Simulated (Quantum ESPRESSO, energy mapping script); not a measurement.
# MnSe: exchange couplings from total energies

How strongly do the moments of MnSe couple under PBE+U (2 eV), QE, GBRV? The plan is to run several orders and fit a Heisenberg model.

Method: PBE with U = 2 eV on Mn d, ortho-atomic projectors; plane waves, U on orthogonalised atomic orbitals unless named otherwise, collinear spin, no spin–orbit coupling, in Quantum ESPRESSO 7.5.

This is a report of a sequence of runs, with most program output left out.

## 1. The starting structure

The structure is hexagonal, space group P6_3/mmc (No. 194). Conventional cell: a = 3.859 Å, b = 3.859 Å, c = 5.972 Å, α = 90.00°, β = 90.00°, γ = 120.00°. Nearest to Mn lie 6 Se at 2.68 Å and 2 Mn at 2.99 Å. Nearest to Se lie 6 Mn at 2.68 Å. Farther neighbours and most contacts between anions are not listed.

As a file:

```cif
data_structure
_symmetry_space_group_name_H-M 'P 1'
_symmetry_Int_Tables_number 1
_cell_length_a 3.8594
_cell_length_b 3.8594
_cell_length_c 5.9724
_cell_angle_alpha 90.000
_cell_angle_beta 90.000
_cell_angle_gamma 120.000
_cell_volume 77.04
loop_
_atom_site_label
_atom_site_type_symbol
_atom_site_fract_x
_atom_site_fract_y
_atom_site_fract_z
_atom_site_occupancy
Mn1 Mn 0.00000 0.00000 0.00000 1
Mn2 Mn 0.00000 0.00000 0.50000 1
Se3 Se 0.66667 0.33333 0.25000 1
Se4 Se 0.33333 0.66667 0.75000 1
```

The cell comes from a database of computed structures, and need not be the one that the compound takes in experiment.

The U corrects the self-interaction that lets semilocal functionals spread d and f electrons too far. Its value here is typed, not computed. These runs use Quantum ESPRESSO.

## 2. Run 1 (parallel; cell A, 4 atoms)

Each cell gets its own parallel run on the same mesh, so that most of the mesh error cancels in the differences.

The potential files are GBRV's for PBE; pw.x takes the functional from them.

pw.in reads:

```
&control
  calculation = 'scf'
  prefix = 'pw'
  outdir = './tmp/'
  pseudo_dir = './pseudo/'
  verbosity = 'low'
/
&system
  ibrav = 0
  nat = 4
  ntyp = 2
  ecutwfc = 45
  ecutrho = 360
  nbnd = 38
  occupations = 'smearing'
  smearing = 'fd'
  degauss = 0.00367493
  nspin = 2
  starting_magnetization(1) = 0.3000
/
&electrons
  conv_thr = 1.0e-08
  electron_maxstep = 120
  mixing_beta = 0.3
  mixing_mode = 'plain'
/
ATOMIC_SPECIES
  Mn 54.9380 Mn.upf
  Se 78.9710 Se.upf
CELL_PARAMETERS angstrom
  3.85936980 0.00000000 0.00000000
  -1.92968490 3.34231229 0.00000000
  0.00000000 0.00000000 5.97241100
ATOMIC_POSITIONS crystal
  Mn 0.00000000 0.00000000 0.00000000
  Mn 0.00000000 0.00000000 0.50000000
  Se 0.66666667 0.33333333 0.25000000
  Se 0.33333333 0.66666667 0.75000000
K_POINTS automatic
  9 9 5 0 0 0
HUBBARD {ortho-atomic}
U Mn-3d 2
```

Command:

```sh
> OMP_NUM_THREADS=1 mpirun -n 8 pw.x -nk 8 -in pw.in > pw.out
```

Run time: 19 s. Hardware: 8 MPI ranks of Arm Neoverse V1, shared host; peak memory 1 GiB.

Spin moment in the sphere by atom:

```csv
atom,spin moment in the sphere (μB)
Mn1,4.41
Mn2,4.41
Se3,0.14
Se4,0.14
```

The run ends ferromagnetic.

## 3. Compensated +− start in cell A (4 atoms)

This order reverses 2 of the 2 neighbours at 2.99 Å, 0 of the 6 neighbours at 3.86 Å and 12 of the 12 neighbours at 4.88 Å, counted for an average magnetic atom.

pw.in, as its differences from that of step 2:

```diff
@@ -10,6 +10,6 @@
   nat = 4
-  ntyp = 2
+  ntyp = 3
   ecutwfc = 45
   ecutrho = 360
-  nbnd = 38
+  nbnd = 33
   occupations = 'smearing'
@@ -19,2 +19,3 @@
   starting_magnetization(1) = 0.3000
+  starting_magnetization(2) = -0.3000
 /
@@ -27,3 +28,4 @@
 ATOMIC_SPECIES
-  Mn 54.9380 Mn.upf
+  Mn1 54.9380 Mn.upf
+  Mn2 54.9380 Mn.upf
   Se 78.9710 Se.upf
@@ -34,4 +36,4 @@
 ATOMIC_POSITIONS crystal
-  Mn 0.00000000 0.00000000 0.00000000
-  Mn 0.00000000 0.00000000 0.50000000
+  Mn1 0.00000000 0.00000000 0.00000000
+  Mn2 0.00000000 0.00000000 0.50000000
   Se 0.66666667 0.33333333 0.25000000
@@ -41,2 +43,3 @@
 HUBBARD {ortho-atomic}
-U Mn-3d 2
+U Mn1-3d 2
+U Mn2-3d 2
```

It took 27 s on 8 MPI ranks; peak memory 1.1 GiB.

Spin moment in the sphere by atom:

```csv
atom,spin moment in the sphere (μB)
Mn1,4.28
Mn2,-4.28
Se3,0.00
Se4,0.00
```

The run ends antiferromagnetic, 219.46 meV a magnetic atom below the parallel order of its cell.

## 4. Order 3: parallel, cell B of 8 atoms

The parallel order again, as the reference for this cell.

pw.in reads:

```
&control
  calculation = 'scf'
  prefix = 'pw'
  outdir = './tmp/'
  pseudo_dir = './pseudo/'
  verbosity = 'low'
/
&system
  ibrav = 0
  nat = 8
  ntyp = 2
  ecutwfc = 45
  ecutrho = 360
  nbnd = 71
  occupations = 'smearing'
  smearing = 'fd'
  degauss = 0.00367493
  nspin = 2
  starting_magnetization(1) = 0.3000
/
&electrons
  conv_thr = 2.0e-08
  electron_maxstep = 120
  mixing_beta = 0.3
  mixing_mode = 'plain'
/
ATOMIC_SPECIES
  Mn 54.9380 Mn.upf
  Se 78.9710 Se.upf
CELL_PARAMETERS angstrom
  -3.85936980 0.00000000 0.00000000
  0.00000000 0.00000000 -5.97241100
  0.00000000 -6.68462458 0.00000000
ATOMIC_POSITIONS crystal
  Mn 0.50000000 0.00000000 0.50000000
  Mn 0.00000000 0.00000000 0.00000000
  Mn 0.50000000 0.50000000 0.50000000
  Mn 0.00000000 0.50000000 0.00000000
  Se 0.00000000 0.75000000 0.33333333
  Se 0.50000000 0.75000000 0.83333333
  Se 0.50000000 0.25000000 0.16666667
  Se 0.00000000 0.25000000 0.66666667
K_POINTS automatic
  8 5 5 0 0 0
HUBBARD {ortho-atomic}
U Mn-3d 2
```

Elapsed: 3.2 min, on 8 MPI ranks; peak memory 2.3 GiB; 26 min of CPU time.

The run ends ferromagnetic. For each magnetic atom its energy differs from the parallel run of the first cell by 1.11 meV, an error that one common reference would have brought in.

## 5. Run 4 (compensated +−−+; cell B, 8 atoms)

This order reverses 2 of the 2 neighbours at 2.99 Å, 4 of the 6 neighbours at 3.86 Å and 4 of the 12 neighbours at 4.88 Å, counted for an average magnetic atom.

pw.in, as its differences from that of step 4:

```diff
@@ -10,6 +10,6 @@
   nat = 8
-  ntyp = 2
+  ntyp = 3
   ecutwfc = 45
   ecutrho = 360
-  nbnd = 71
+  nbnd = 61
   occupations = 'smearing'
@@ -19,2 +19,3 @@
   starting_magnetization(1) = 0.3000
+  starting_magnetization(2) = -0.3000
 /
@@ -27,3 +28,4 @@
 ATOMIC_SPECIES
-  Mn 54.9380 Mn.upf
+  Mn1 54.9380 Mn.upf
+  Mn2 54.9380 Mn.upf
   Se 78.9710 Se.upf
@@ -34,6 +36,6 @@
 ATOMIC_POSITIONS crystal
-  Mn 0.50000000 0.00000000 0.50000000
-  Mn 0.00000000 0.00000000 0.00000000
-  Mn 0.50000000 0.50000000 0.50000000
-  Mn 0.00000000 0.50000000 0.00000000
+  Mn1 0.50000000 0.00000000 0.50000000
+  Mn2 0.00000000 0.00000000 0.00000000
+  Mn2 0.50000000 0.50000000 0.50000000
+  Mn1 0.00000000 0.50000000 0.00000000
   Se 0.00000000 0.75000000 0.33333333
@@ -45,2 +47,3 @@
 HUBBARD {ortho-atomic}
-U Mn-3d 2
+U Mn1-3d 2
+U Mn2-3d 2
```

The job ended after 1.9 min (8 MPI ranks; peak memory 2 GiB).

The run ends antiferromagnetic, 164.99 meV a magnetic atom below the parallel order of its cell.

## 6. Order 5: compensated +−+−, cell B of 8 atoms

This order reverses 0 of the 2 neighbours at 2.99 Å, 4 of the 6 neighbours at 3.86 Å and 8 of the 12 neighbours at 4.88 Å, counted for an average magnetic atom.

pw.in, as its differences from that of step 5:

```diff
@@ -38,4 +38,4 @@
   Mn2 0.00000000 0.00000000 0.00000000
-  Mn2 0.50000000 0.50000000 0.50000000
-  Mn1 0.00000000 0.50000000 0.00000000
+  Mn1 0.50000000 0.50000000 0.50000000
+  Mn2 0.00000000 0.50000000 0.00000000
   Se 0.00000000 0.75000000 0.33333333
```

Wall time 2 min (8 MPI ranks); peak memory 1.9 GiB; 16 min of CPU time.

The run ends antiferromagnetic, 112.51 meV a magnetic atom below the parallel order of its cell (energies taken at zero occupation width, not the printed F).

## 7. Run 6 (uncompensated +++−; cell B, 8 atoms)

This order reverses 1 of the 2 neighbours at 2.99 Å, 2 of the 6 neighbours at 3.86 Å and 6 of the 12 neighbours at 4.88 Å, counted for an average magnetic atom.

pw.in, as its differences from that of step 6:

```diff
@@ -13,3 +13,3 @@
   ecutrho = 360
-  nbnd = 61
+  nbnd = 66
   occupations = 'smearing'
@@ -37,3 +37,3 @@
   Mn1 0.50000000 0.00000000 0.50000000
-  Mn2 0.00000000 0.00000000 0.00000000
+  Mn1 0.00000000 0.00000000 0.00000000
   Mn1 0.50000000 0.50000000 0.50000000
```

Wall time 3.1 min (8 MPI ranks); peak memory 2.2 GiB; 25 min of CPU time.

The run ends ferrimagnetic, 123.88 meV a magnetic atom below the parallel order of its cell (energies taken at zero occupation width, not the printed F).

## 8. Order 7: parallel, cell C of 8 atoms

This run holds the same structure in another cell (b 5.972 → 6.685 Å, c 6.685 → 7.111 Å, α 90.0 → 118.0°, β 90.0 → 105.7°).

pw.in reads:

```
&control
  calculation = 'scf'
  prefix = 'pw'
  outdir = './tmp/'
  pseudo_dir = './pseudo/'
  verbosity = 'low'
/
&system
  ibrav = 0
  nat = 8
  ntyp = 2
  ecutwfc = 45
  ecutrho = 360
  nbnd = 71
  occupations = 'smearing'
  smearing = 'fd'
  degauss = 0.00367493
  nspin = 2
  starting_magnetization(1) = 0.3000
/
&electrons
  conv_thr = 2.0e-08
  electron_maxstep = 120
  mixing_beta = 0.3
  mixing_mode = 'plain'
/
ATOMIC_SPECIES
  Mn 54.9380 Mn.upf
  Se 78.9710 Se.upf
CELL_PARAMETERS angstrom
  -3.85936980 0.00000000 0.00000000
  0.00000000 6.68462458 0.00000000
  1.92968490 -3.34231229 -5.97241100
ATOMIC_POSITIONS crystal
  Mn 0.00000000 0.00000000 0.00000000
  Mn 0.50000000 0.50000000 0.00000000
  Mn 0.75000000 0.75000000 0.50000000
  Mn 0.25000000 0.25000000 0.50000000
  Se 0.37500000 0.04166667 0.75000000
  Se 0.87500000 0.54166667 0.75000000
  Se 0.62500000 0.95833333 0.25000000
  Se 0.12500000 0.45833333 0.25000000
K_POINTS automatic
  10 5 10 0 0 0
HUBBARD {ortho-atomic}
U Mn-3d 2
```

The job ended after 7.4 min (8 MPI ranks; peak memory 3.4 GiB).

The run ends ferromagnetic. For each magnetic atom its energy differs from the parallel run of the first cell by 1.66 meV, an error that one common reference would have brought in.

## 9. Compensated +−+− start in cell C (8 atoms)

This order reverses 1 of the 2 neighbours at 2.99 Å, 4 of the 6 neighbours at 3.86 Å and 6 of the 12 neighbours at 4.88 Å, counted for an average magnetic atom.

pw.in, as its differences from that of step 8:

```diff
@@ -10,6 +10,6 @@
   nat = 8
-  ntyp = 2
+  ntyp = 3
   ecutwfc = 45
   ecutrho = 360
-  nbnd = 71
+  nbnd = 61
   occupations = 'smearing'
@@ -19,2 +19,3 @@
   starting_magnetization(1) = 0.3000
+  starting_magnetization(2) = -0.3000
 /
@@ -27,3 +28,4 @@
 ATOMIC_SPECIES
-  Mn 54.9380 Mn.upf
+  Mn1 54.9380 Mn.upf
+  Mn2 54.9380 Mn.upf
   Se 78.9710 Se.upf
@@ -34,6 +36,6 @@
 ATOMIC_POSITIONS crystal
-  Mn 0.00000000 0.00000000 0.00000000
-  Mn 0.50000000 0.50000000 0.00000000
-  Mn 0.75000000 0.75000000 0.50000000
-  Mn 0.25000000 0.25000000 0.50000000
+  Mn1 0.00000000 0.00000000 0.00000000
+  Mn2 0.50000000 0.50000000 0.00000000
+  Mn1 0.75000000 0.75000000 0.50000000
+  Mn2 0.25000000 0.25000000 0.50000000
   Se 0.37500000 0.04166667 0.75000000
@@ -45,2 +47,3 @@
 HUBBARD {ortho-atomic}
-U Mn-3d 2
+U Mn1-3d 2
+U Mn2-3d 2
```

The job ended after 4.4 min (8 MPI ranks; peak memory 2.8 GiB; 35 min of CPU time).

The run ends antiferromagnetic, 138.63 meV a magnetic atom below the parallel order of its cell.

## 10. Mapping onto a Heisenberg model

Each energy difference is a sum of couplings weighted by the pairs that the order reverses. A few near shells are fitted to the differences by least squares. Energies are those extrapolated to zero occupation width, not the free energies F.

Energies from the parallel order of the same cell:

```csv
order,atoms,energy (meV a magnetic atom),moments (μB),moments kept as typed,"opposed neighbours at 2.99, 3.86, 4.88 Å"
parallel in cell A,4,0.00,4.41,yes,"0, 0, 0"
compensated +− in cell A,4,-219.46,4.28,yes,"2, 0, 12"
parallel in cell B,8,0.00,4.41,yes,"0, 0, 0"
compensated +−−+ in cell B,8,-164.99,4.32,yes,"2, 4, 4"
compensated +−+− in cell B,8,-112.51,4.31,yes,"0, 4, 8"
uncompensated +++− in cell B,8,-123.88,4.23 to 4.39,yes,"1, 2, 6"
parallel in cell C,8,0.00,4.41,yes,"0, 0, 0"
compensated +−+− in cell C,8,-138.63,4.32,yes,"1, 4, 6"
```

Couplings from the energies, with E = −Σ J e·e over ordered pairs:

```csv
pair,distance (Å),neighbours,J (meV)
Mn–Mn,2.99,2,-23.6
Mn–Mn,3.86,6,-3.62
Mn–Mn,4.88,12,-5.22
Mn–Mn,5.97,2,0.00958
```

These orders cannot tell some unfitted shells from fitted ones: the value at 3.86 Å holds J(3.86) + J(6.68) + 2 J(7.11), the value at 4.88 Å holds J(4.88) + J(7.32) and the value at 5.97 Å holds J(5.97) − 2 J(7.11); other unfitted shells add to the values wholly or in part. No temperature is drawn.

Limits of this fit: some orders are gapless and others have a gap.

## 11. Comparison

The first set of orders, under PBE+U (4 eV), QE, GBRV, took 3.2 h of CPU time summed over its finished orders (seed run apart), these 3 h.

```csv
quantity,this set,first set
"J at 2.99 Å, meV",-23.6,-17.6
"J at 3.86 Å, meV",-3.62,-1.68
"J at 4.88 Å, meV",-5.22,-3.04
"J at 5.97 Å, meV",0.00958,0.167
```

The coupling that led in the first set goes from -17.6 to -23.6 meV.

## 12. Outcome

```json
{
 "lowest order tried": "compensated +− in cell A",
 "largest fitted value (a combination of shells), Mn–Mn at 2.99 Å": "-23.6 meV"
}
```

**Reading.** Of the orders tried, MnSe prefers the order “compensated +− in cell A” under PBE+U (2 eV), QE, GBRV, with 2 of 2 neighbours at 2.99 Å, 0 of 6 neighbours at 3.86 Å and 12 of 12 neighbours at 4.88 Å opposed. The coupling at 2.99 Å is 1.3 times that of the first set, at 0.96 times the CPU time. The largest fitted coupling is the Mn–Mn pair at 2.99 Å, antiferromagnetic at -24 meV, across a ligand at about 68°. The orders also reverse pairs at 6.68 Å, which are not fitted, so the fitted values hold their part too. The 5 differences hold only 4 independent equations for a pair model, so the fit of 4 couplings has none to spare and its small miss tests the pair form alone. In the fitted orders moments change by up to 4.1 % against the parallel run of the same cell, so their size stays put. With a near shell that the orders cannot separate, no temperature is given. The fit is in doubt: some orders are gapless and others have a gap. The couplings are then rough, the small ones most of all.

[Logs and program files are shortened in this print: banners, set-up blocks, solver, clock and traceback lines can be left out without a mark of their own.]

[Logs are printed without paths, hosts, clocks, repeated set-up lines and the standing remarks that a program may print on its own settings, such as how far it seeks lower states.]

[Hosts, paths, dates, database ids (printed as entryN), source tags and the programs' standing remarks are cut or masked in the printed files.]

[Where a cell is said to come from a database of computed structures, the database is the Materials Project.]
